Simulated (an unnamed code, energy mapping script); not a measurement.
# EuGe3Rh: energy mapping under PBEsol+U (3.96 eV), part 2 of 3

Aim: the exchange couplings of EuGe3Rh from the energies of a few collinear orders, and the ordering temperature that they give.

PBEsol with U = 3.96 eV on Eu f, ortho-atomic projectors; plane waves, U on orthogonalised atomic orbitals unless named otherwise, collinear spin, no spin–orbit coupling.

So far. Step 3 (Parallel start in cell A (10 atoms)): The run ends ferromagnetic. Step 4 (Compensated +− start in cell A (10 atoms)): The run ends antiferromagnetic, 3.27 meV a magnetic atom below the parallel order of its cell (energies taken at zero occupation width, not the printed F).

## 5. Run 3 (parallel; cell B, 10 atoms)

A new cell needs its own zero of energy.

This run holds the same structure in another cell (b 5.922 → 4.410 Å, c 8.600 → 10.070 Å, α 72.1 → 90.0°, β 75.1 → 90.0°, γ 68.1 → 90.0°).

Contents of input.yaml:

```yaml
crystal:
  lattice:
    - [0.0, -4.40983394, 0.0]
    - [-4.40983394, 0.0, 0.0]
    - [0.0, 0.0, -10.07000382]
  atoms:
    - { symbol: Eu, position: [0.5, 0.5, 0.49804317], spin: 7.0 }
    - { symbol: Eu, position: [0.0, 0.0, 0.99804317], spin: 7.0 }
    - { symbol: Ge, position: [0.5, 0.0, 0.25573133] }
    - { symbol: Ge, position: [0.0, 0.5, 0.75573133] }
    - { symbol: Ge, position: [0.0, 0.5, 0.25573133] }
    - { symbol: Ge, position: [0.5, 0.0, 0.75573133] }
    - { symbol: Ge, position: [0.5, 0.5, 0.91346086] }
    - { symbol: Ge, position: [0.0, 0.0, 0.41346086] }
    - { symbol: Rh, position: [0.5, 0.5, 0.1512333] }
    - { symbol: Rh, position: [0.0, 0.0, 0.6512333] }
magnetization:
  spin_polarized: true
kpoints:
  mp_grid: { grid: [6, 6, 3] }
hamiltonian:
  xc: pbesol
  hubbard:
    sites:
      - { species: Eu, l: f, u_eff: 3.96 }
      - { site: 0, l: f, u_eff: 3.96, starting_ns: [{ spin: up, occupation_matrix: eu1_major }, { spin: down, occupation_matrix: eu1_minor }] }
      - { site: 1, l: f, u_eff: 3.96, starting_ns: [{ spin: up, occupation_matrix: eu1_major }, { spin: down, occupation_matrix: eu1_minor }] }
    projectors: ortho-atomic
    occupation_matrices:
      eu1_major:
        matrix:
          - [0.976, 0.0, 0.0, 0.0, 0.0, 0.0, 0.0]
          - [0.0, 0.987, 0.0, 0.0, 0.0, -0.006, 0.0]
          - [0.0, 0.0, 0.987, 0.0, 0.0, 0.0, 0.006]
          - [0.0, 0.0, 0.0, 0.984, 0.0, 0.0, 0.0]
          - [0.0, 0.0, 0.0, 0.0, 0.977, 0.0, 0.0]
          - [0.0, -0.006, 0.0, 0.0, 0.0, 0.982, 0.0]
          - [0.0, 0.0, 0.006, 0.0, 0.0, 0.0, 0.982]
      eu1_minor:
        matrix:
          - [0.002, 0.0, 0.0, 0.0, 0.0, 0.0, 0.0]
          - [0.0, 0.002, 0.0, 0.0, 0.0, 0.0, 0.0]
          - [0.0, 0.0, 0.002, 0.0, 0.0, 0.0, 0.0]
          - [0.0, 0.0, 0.0, 0.003, 0.0, 0.0, 0.0]
          - [0.0, 0.0, 0.0, 0.0, 0.002, 0.0, 0.0]
          - [0.0, 0.0, 0.0, 0.0, 0.0, 0.002, 0.0]
          - [0.0, 0.0, 0.0, 0.0, 0.0, 0.0, 0.002]
scf:
  occupations: { method: fermi_dirac, width: 0.1 }
output:
  eigenvalues: true
```

Started as:

```console
$ dft run input.yaml --threads 4 --pin off --max-ram 8192MiB --backend cpu --events-out ev --progress --plain --runs-dir out
```

Numbers of over 12 decimals in the logs are rounded to 6 here.

What it wrote:

```text
[...]
Crystal: 10 atoms, lattice volume = 195.828 Å³
Basis set: ecut = 420 eV, 3865 PW (Γ)
Bands: 100, of which v1, the nominal top of the filled ones, is band 76 counted from 1 (75 counted from 0)
Symmetry: 16 space group operations
[...]
k-points: 20 of 108 (time reversal used)
[...]
Starting moments: Σ|m| = 14 μB on 2 of 10 sites
[...]
k-point 1 ↑: bands = [... 72 lower, 12.2879, 12.3009, 12.3231, 12.3231, 12.3273, 12.3877, 12.3877, 12.3969, ... 20 higher]
  k-point 2 ↑: bands = [... 72 lower, 12.2303, 12.2630, 12.2843, 12.2851, 12.3274, 12.3725, 12.4404, 12.4629, ... 20 higher]
  k-point 19 ↓: bands = [... 72 lower, 16.7066, 16.7066, 17.1302, 17.1302, 18.1566, 18.1566, 18.1747, 18.1747, ... 20 higher]
Occupation matrices written to <dir>
[key lines of the parts left out:]
SCF converged after 18 iterations
Magnetization: 13.8510 μB (82.9255 up, 69.0745 down)
Free energy (F): -55533.625280 eV
Fermi energy:    13.160918 eV
```

It took 58 s on 4 threads of Intel Xeon at 2.70GHz, shared host; peak memory 1.2 GiB.

The run ends ferromagnetic. For each magnetic atom its energy differs from the parallel run of the first cell by 8.95 meV, an error that one common reference would have brought in.

## 6. Order 4: compensated +−, cell B of 10 atoms

This order reverses 0 of the 4 neighbours at 4.41 Å, 8 of the 8 neighbours at 5.92 Å and 0 of the 4 neighbours at 6.24 Å, counted for an average magnetic atom.

input.yaml: that of step 5 with these lines changed.

```diff
@@ -7,3 +7,3 @@
     - { symbol: Eu, position: [0.5, 0.5, 0.49804317], spin: 7.0 }
-    - { symbol: Eu, position: [0.0, 0.0, 0.99804317], spin: 7.0 }
+    - { symbol: Eu, position: [0.0, 0.0, 0.99804317], spin: -7.0 }
     - { symbol: Ge, position: [0.5, 0.0, 0.25573133] }
@@ -26,3 +26,3 @@
       - { site: 0, l: f, u_eff: 3.96, starting_ns: [{ spin: up, occupation_matrix: eu1_major }, { spin: down, occupation_matrix: eu1_minor }] }
-      - { site: 1, l: f, u_eff: 3.96, starting_ns: [{ spin: up, occupation_matrix: eu1_major }, { spin: down, occupation_matrix: eu1_minor }] }
+      - { site: 1, l: f, u_eff: 3.96, starting_ns: [{ spin: up, occupation_matrix: eu1_minor }, { spin: down, occupation_matrix: eu1_major }] }
     projectors: ortho-atomic
```

What it wrote:

```text
[...]
Crystal: 10 atoms, lattice volume = 195.828 Å³
Basis set: ecut = 420 eV, 3865 PW (Γ)
Bands: 100, of which v1, the nominal top of the filled ones, is band 76 counted from 1 (75 counted from 0)
Symmetry: 8 space group operations
[...]
k-points: 20 of 108 (time reversal used)
[...]
Starting moments: Σ|m| = 14 μB on 2 of 10 sites
[...]
k-point 1 ↑: bands = [... 72 lower, 12.3482, 12.3612, 12.7328, 14.4342, 14.4342, 14.5909, 14.7874, 14.9082, ... 20 higher]
  k-point 2 ↑: bands = [... 72 lower, 12.4150, 12.4287, 12.8271, 13.4939, 13.9824, 14.0930, 15.0283, 15.3595, ... 20 higher]
  k-point 19 ↓: bands = [... 72 lower, 12.2388, 12.2744, 12.2744, 12.3309, 12.3349, 15.2351, 15.4580, 16.6263, ... 20 higher]
Occupation matrices written to <dir>
[key lines of the parts left out:]
SCF converged after 17 iterations
Magnetization: 0.0000 μB (76.0000 up, 76.0000 down)
Free energy (F): -55533.632653 eV
Fermi energy:    13.162300 eV
```

Wall time 25 s (4 threads); peak memory 1.1 GiB.

The run ends antiferromagnetic, 4.16 meV a magnetic atom below the parallel order of its cell (energies taken at zero occupation width, not the printed F).

## 7. Parallel start in cell C (10 atoms)

The parallel order again, as the reference for this cell.

This run holds the same structure in another cell (a 4.410 → 5.922 Å, b 4.410 → 5.922 Å, c 10.070 → 6.236 Å, γ 90.0 → 116.5°).

Contents of input.yaml:

```yaml
crystal:
  lattice:
    - [2.20491697, -2.20491697, -5.03500191]
    - [2.20491697, -2.20491697, 5.03500191]
    - [-4.40983394, -4.40983394, 0.0]
  atoms:
    - { symbol: Eu, position: [0.49804317, 0.50195683, 0.5], spin: 7.0 }
    - { symbol: Eu, position: [0.99804317, 0.00195683, 0.0], spin: 7.0 }
    - { symbol: Ge, position: [0.50573133, 0.99426867, 0.25] }
    - { symbol: Ge, position: [0.00573133, 0.49426867, 0.75] }
    - { symbol: Ge, position: [0.00573133, 0.49426867, 0.25] }
    - { symbol: Ge, position: [0.50573133, 0.99426867, 0.75] }
    - { symbol: Ge, position: [0.91346086, 0.08653914, 0.5] }
    - { symbol: Ge, position: [0.41346086, 0.58653914, 0.0] }
    - { symbol: Rh, position: [0.1512333, 0.8487667, 0.5] }
    - { symbol: Rh, position: [0.6512333, 0.3487667, 0.0] }
magnetization:
  spin_polarized: true
kpoints:
  mp_grid: { grid: [5, 5, 5] }
hamiltonian:
  xc: pbesol
  hubbard:
    sites:
      - { species: Eu, l: f, u_eff: 3.96 }
      - { site: 0, l: f, u_eff: 3.96, starting_ns: [{ spin: up, occupation_matrix: eu1_major }, { spin: down, occupation_matrix: eu1_minor }] }
      - { site: 1, l: f, u_eff: 3.96, starting_ns: [{ spin: up, occupation_matrix: eu1_major }, { spin: down, occupation_matrix: eu1_minor }] }
    projectors: ortho-atomic
    occupation_matrices:
      eu1_major:
        matrix:
          - [0.976, 0.0, 0.0, 0.0, 0.0, 0.0, 0.0]
          - [0.0, 0.987, 0.0, 0.0, 0.0, -0.006, 0.0]
          - [0.0, 0.0, 0.987, 0.0, 0.0, 0.0, 0.006]
          - [0.0, 0.0, 0.0, 0.984, 0.0, 0.0, 0.0]
          - [0.0, 0.0, 0.0, 0.0, 0.977, 0.0, 0.0]
          - [0.0, -0.006, 0.0, 0.0, 0.0, 0.982, 0.0]
          - [0.0, 0.0, 0.006, 0.0, 0.0, 0.0, 0.982]
      eu1_minor:
        matrix:
          - [0.002, 0.0, 0.0, 0.0, 0.0, 0.0, 0.0]
          - [0.0, 0.002, 0.0, 0.0, 0.0, 0.0, 0.0]
          - [0.0, 0.0, 0.002, 0.0, 0.0, 0.0, 0.0]
          - [0.0, 0.0, 0.0, 0.003, 0.0, 0.0, 0.0]
          - [0.0, 0.0, 0.0, 0.0, 0.002, 0.0, 0.0]
          - [0.0, 0.0, 0.0, 0.0, 0.0, 0.002, 0.0]
          - [0.0, 0.0, 0.0, 0.0, 0.0, 0.0, 0.002]
scf:
  occupations: { method: fermi_dirac, width: 0.1 }
output:
  eigenvalues: true
```

What it wrote:

```text
[...]
Crystal: 10 atoms, lattice volume = 195.828 Å³
Basis set: ecut = 420 eV, 3827 PW (Γ)
Bands: 100, of which v1, the nominal top of the filled ones, is band 76 counted from 1 (75 counted from 0)
Symmetry: 8 space group operations
[...]
k-points: 27 of 125 (time reversal used)
[...]
Starting moments: Σ|m| = 14 μB on 2 of 10 sites
[...]
k-point 1 ↑: bands = [... 72 lower, 12.1921, 12.1995, 12.2068, 12.2355, 12.2523, 12.2722, 12.2865, 12.3153, ... 20 higher]
  k-point 2 ↑: bands = [... 72 lower, 12.2087, 12.2109, 12.2334, 12.2358, 12.2515, 12.2902, 12.3223, 12.3230, ... 20 higher]
  k-point 26 ↓: bands = [... 72 lower, 14.9736, 15.2798, 16.1253, 16.1467, 16.4558, 16.6244, 17.3098, 17.5295, ... 20 higher]
Occupation matrices written to <dir>
[key lines of the parts left out:]
SCF converged after 16 iterations
Magnetization: 13.8108 μB (82.9054 up, 69.0946 down)
Free energy (F): -55533.620740 eV
Fermi energy:    13.161776 eV
```

Elapsed: 65 s, on 4 threads; peak memory 1.4 GiB.

The run ends ferromagnetic. For each magnetic atom its energy differs from the parallel run of the first cell by 11.88 meV, an error that one common reference would have brought in.

## 8. Run 6 (compensated +−; cell C, 10 atoms)

This order reverses 4 of the 4 neighbours at 4.41 Å, 4 of the 8 neighbours at 5.92 Å and 0 of the 4 neighbours at 6.24 Å, counted for an average magnetic atom.

input.yaml: that of step 7 with these lines changed.

```diff
@@ -7,3 +7,3 @@
     - { symbol: Eu, position: [0.49804317, 0.50195683, 0.5], spin: 7.0 }
-    - { symbol: Eu, position: [0.99804317, 0.00195683, 0.0], spin: 7.0 }
+    - { symbol: Eu, position: [0.99804317, 0.00195683, 0.0], spin: -7.0 }
     - { symbol: Ge, position: [0.50573133, 0.99426867, 0.25] }
@@ -26,3 +26,3 @@
       - { site: 0, l: f, u_eff: 3.96, starting_ns: [{ spin: up, occupation_matrix: eu1_major }, { spin: down, occupation_matrix: eu1_minor }] }
-      - { site: 1, l: f, u_eff: 3.96, starting_ns: [{ spin: up, occupation_matrix: eu1_major }, { spin: down, occupation_matrix: eu1_minor }] }
+      - { site: 1, l: f, u_eff: 3.96, starting_ns: [{ spin: up, occupation_matrix: eu1_minor }, { spin: down, occupation_matrix: eu1_major }] }
     projectors: ortho-atomic
```

What it wrote:

```text
[...]
Crystal: 10 atoms, lattice volume = 195.828 Å³
Basis set: ecut = 420 eV, 3827 PW (Γ)
Bands: 100, of which v1, the nominal top of the filled ones, is band 76 counted from 1 (75 counted from 0)
Symmetry: 4 space group operations
[...]
k-points: 27 of 125 (time reversal used)
[...]
Starting moments: Σ|m| = 14 μB on 2 of 10 sites
[...]
k-point 1 ↑: bands = [... 72 lower, 12.2139, 12.3130, 12.3339, 12.4333, 13.1327, 13.4360, 15.0625, 15.5754, ... 20 higher]
  k-point 2 ↑: bands = [... 72 lower, 12.2893, 12.3282, 12.3604, 12.4357, 12.5902, 13.5089, 15.0322, 15.1588, ... 20 higher]
  k-point 26 ↓: bands = [... 72 lower, 12.4703, 13.0806, 13.1348, 13.2400, 13.6297, 14.1366, 14.7905, 14.9684, ... 20 higher]
Occupation matrices written to <dir>
[key lines of the parts left out:]
SCF converged after 16 iterations
Magnetization: 0.0000 μB (76.0000 up, 76.0000 down)
Free energy (F): -55533.625536 eV
Fermi energy:    13.166948 eV
```

Run time: 69 s. Hardware: 4 threads; peak memory 1.4 GiB; 4.2 min of CPU time.

The run ends antiferromagnetic, 2.15 meV a magnetic atom below the parallel order of its cell (energies taken at zero occupation width, not the printed F).

## 9. Order 7: parallel, cell D of 15 atoms

The parallel order again, as the reference for this cell.

Contents of input.yaml:

```yaml
crystal:
  lattice:
    - [0.0, -4.40983394, 0.0]
    - [-4.40983394, 0.0, 0.0]
    - [2.20491697, 2.20491697, -15.10500573]
  atoms:
    - { symbol: Eu, position: [0.66601439, 0.66601439, 0.33202878], spin: 7.0 }
    - { symbol: Eu, position: [0.332681057, 0.332681057, 0.665362113], spin: 7.0 }
    - { symbol: Eu, position: [0.999347723, 0.999347723, 0.998695447], spin: 7.0 }
    - { symbol: Ge, position: [0.585243777, 0.085243777, 0.170487553] }
    - { symbol: Ge, position: [0.251910443, 0.751910443, 0.503820887] }
    - { symbol: Ge, position: [0.91857711, 0.41857711, 0.83715422] }
    - { symbol: Ge, position: [0.085243777, 0.585243777, 0.170487553] }
    - { symbol: Ge, position: [0.751910443, 0.251910443, 0.503820887] }
    - { symbol: Ge, position: [0.41857711, 0.91857711, 0.83715422] }
    - { symbol: Ge, position: [0.47115362, 0.47115362, 0.94230724] }
    - { symbol: Ge, position: [0.137820287, 0.137820287, 0.275640573] }
    - { symbol: Ge, position: [0.804486953, 0.804486953, 0.608973907] }
    - { symbol: Rh, position: [0.5504111, 0.5504111, 0.1008222] }
    - { symbol: Rh, position: [0.217077767, 0.217077767, 0.434155533] }
    - { symbol: Rh, position: [0.883744433, 0.883744433, 0.767488867] }
magnetization:
  spin_polarized: true
kpoints:
  mp_grid: { grid: [6, 6, 6] }
hamiltonian:
  xc: pbesol
  hubbard:
    sites:
      - { species: Eu, l: f, u_eff: 3.96 }
      - { site: 0, l: f, u_eff: 3.96, starting_ns: [{ spin: up, occupation_matrix: eu1_major }, { spin: down, occupation_matrix: eu1_minor }] }
      - { site: 1, l: f, u_eff: 3.96, starting_ns: [{ spin: up, occupation_matrix: eu1_major }, { spin: down, occupation_matrix: eu1_minor }] }
      - { site: 2, l: f, u_eff: 3.96, starting_ns: [{ spin: up, occupation_matrix: eu1_major }, { spin: down, occupation_matrix: eu1_minor }] }
    projectors: ortho-atomic
    occupation_matrices:
      eu1_major:
        matrix:
          - [0.976, 0.0, 0.0, 0.0, 0.0, 0.0, 0.0]
          - [0.0, 0.987, 0.0, 0.0, 0.0, -0.006, 0.0]
          - [0.0, 0.0, 0.987, 0.0, 0.0, 0.0, 0.006]
          - [0.0, 0.0, 0.0, 0.984, 0.0, 0.0, 0.0]
          - [0.0, 0.0, 0.0, 0.0, 0.977, 0.0, 0.0]
          - [0.0, -0.006, 0.0, 0.0, 0.0, 0.982, 0.0]
          - [0.0, 0.0, 0.006, 0.0, 0.0, 0.0, 0.982]
      eu1_minor:
        matrix:
          - [0.002, 0.0, 0.0, 0.0, 0.0, 0.0, 0.0]
          - [0.0, 0.002, 0.0, 0.0, 0.0, 0.0, 0.0]
          - [0.0, 0.0, 0.002, 0.0, 0.0, 0.0, 0.0]
          - [0.0, 0.0, 0.0, 0.003, 0.0, 0.0, 0.0]
          - [0.0, 0.0, 0.0, 0.0, 0.002, 0.0, 0.0]
          - [0.0, 0.0, 0.0, 0.0, 0.0, 0.002, 0.0]
          - [0.0, 0.0, 0.0, 0.0, 0.0, 0.0, 0.002]
scf:
  occupations: { method: fermi_dirac, width: 0.1 }
output:
  eigenvalues: true
```

What it wrote:

```text
[...]
Crystal: 15 atoms, lattice volume = 293.742 Å³
Basis set: ecut = 420 eV, 5803 PW (Γ)
Bands: 150, of which v1, the nominal top of the filled ones, is band 114 counted from 1 (113 counted from 0)
Symmetry: 24 space group operations
[...]
k-points: 30 of 216 (time reversal used)
[...]
Starting moments: Σ|m| = 21 μB on 3 of 15 sites
[...]
k-point 1 ↑: bands = [... 110 lower, 12.2895, 12.3037, 12.3114, 12.3135, 12.3762, 12.3770, 12.3786, 12.3786, ... 32 higher]
  k-point 2 ↑: bands = [... 110 lower, 12.2917, 12.2992, 12.3137, 12.3211, 12.3525, 12.3579, 12.3579, 12.3935, ... 32 higher]
  k-point 29 ↓: bands = [... 110 lower, 16.8055, 16.9469, 17.3445, 17.5446, 17.9363, 18.0759, 18.1535, 18.1629, ... 32 higher]
Occupation matrices written to <dir>
[key lines of the parts left out:]
SCF converged after 17 iterations
Magnetization: 20.7999 μB (124.3999 up, 103.6001 down)
Free energy (F): -83300.455959 eV
Fermi energy:    13.173843 eV
```

Elapsed: 3.1 min, on 4 threads; peak memory 2.7 GiB; 11 min of CPU time.

The run ends ferromagnetic. For each magnetic atom its energy differs from the parallel run of the first cell by -0.42 meV, an error that one common reference would have brought in.

(Continued in part 3 of 3.)

[Logs and program files are shortened in this print: banners, set-up blocks, solver, clock and traceback lines can be left out without a mark of their own.]

[Logs are printed without paths, hosts, clocks, repeated set-up lines and the standing remarks that a program may print on its own settings, such as how far it seeks lower states.]

[Hosts, paths, dates, database ids (printed as entryN), source tags and the programs' standing remarks are cut or masked in the printed files.]

[Where a cell is said to come from a database of computed structures, the database is the Materials Project.]
